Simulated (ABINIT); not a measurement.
Planning a run of ABINIT 10.8.3.22 (patched build) on Na2H6Pt (Fm-3m). The input:

```
acell 3*1.0 Angstrom
rprim 
  0.000000000000 3.629315950000 3.629315950000
  3.629315950000 0.000000000000 3.629315950000
  3.629315950000 3.629315950000 0.000000000000
ntypat 3
znucl 11 1 78
natom 9
typat 1 1 2 2 2 2 2 2 3
xred 
  0.750000000000 0.750000000000 0.750000000000
  0.250000000000 0.250000000000 0.250000000000
  0.774464350000 0.774464350000 0.225535650000
  0.225535650000 0.774464350000 0.225535650000
  0.774464350000 0.225535650000 0.225535650000
  0.225535650000 0.225535650000 0.774464350000
  0.774464350000 0.225535650000 0.774464350000
  0.225535650000 0.774464350000 0.774464350000
  0.000000000000 0.000000000000 0.000000000000
pp_dirpath "pseudos"
pseudos "Na.upf, H.upf, Pt.upf"
ecut 38
ngkpt 2 2 2
nshiftk 1
shiftk 0 0 0
kptopt 1
chksymbreak 0
istwfk *1
occopt 1
irdwfk 1
optdriver 4
nband 93
gwcalctyp 2
ecutsigx 38
symsigma 1
nkptgw 3
kptgw 
  0.5000000000 0.0000000000 0.0000000000
  0.5000000000 0.5000000000 0.0000000000
  0.0000000000 0.0000000000 0.0000000000
bdgw 
  20 23
  20 23
  19 24
ecuteps 4.5
irdscr 1
indata_prefix "in"
outdata_prefix "out"
tmpdata_prefix "tmp"
```

```sh
abinit run.abi > log
```

Q: Estimate wall time and host memory on 1 MPI rank of Arm Neoverse V1, shared host.

It took 15 s; on shared hardware allow 7.5 s to 30 s. Peak host memory was 0.41 GiB.

[Paths, hosts, dates, memory and timing lines, banners, echoed tables and standing remarks are left out of the program output.]

[Logs are printed without paths, hosts, clocks, repeated set-up lines and the standing remarks that a program may print on its own settings, such as how far it seeks lower states.]

[Runs of the session that timed out or met a known fault of the program may be left out.]

[Hosts, paths, dates, database ids (printed as entryN), source tags and the programs' standing remarks are cut or masked in the printed files.]

[G0W0 gaps are taken among the corrected bands and points alone; a level outside them can change the order at an edge.]

[Where the unnamed code stands beside ABINIT at settings called matched, ABINIT's density can come from a denser mesh and the files from another edition; pairs whose starting gaps differed by over 0.03 eV were left out, so agreement reads better than it is.]
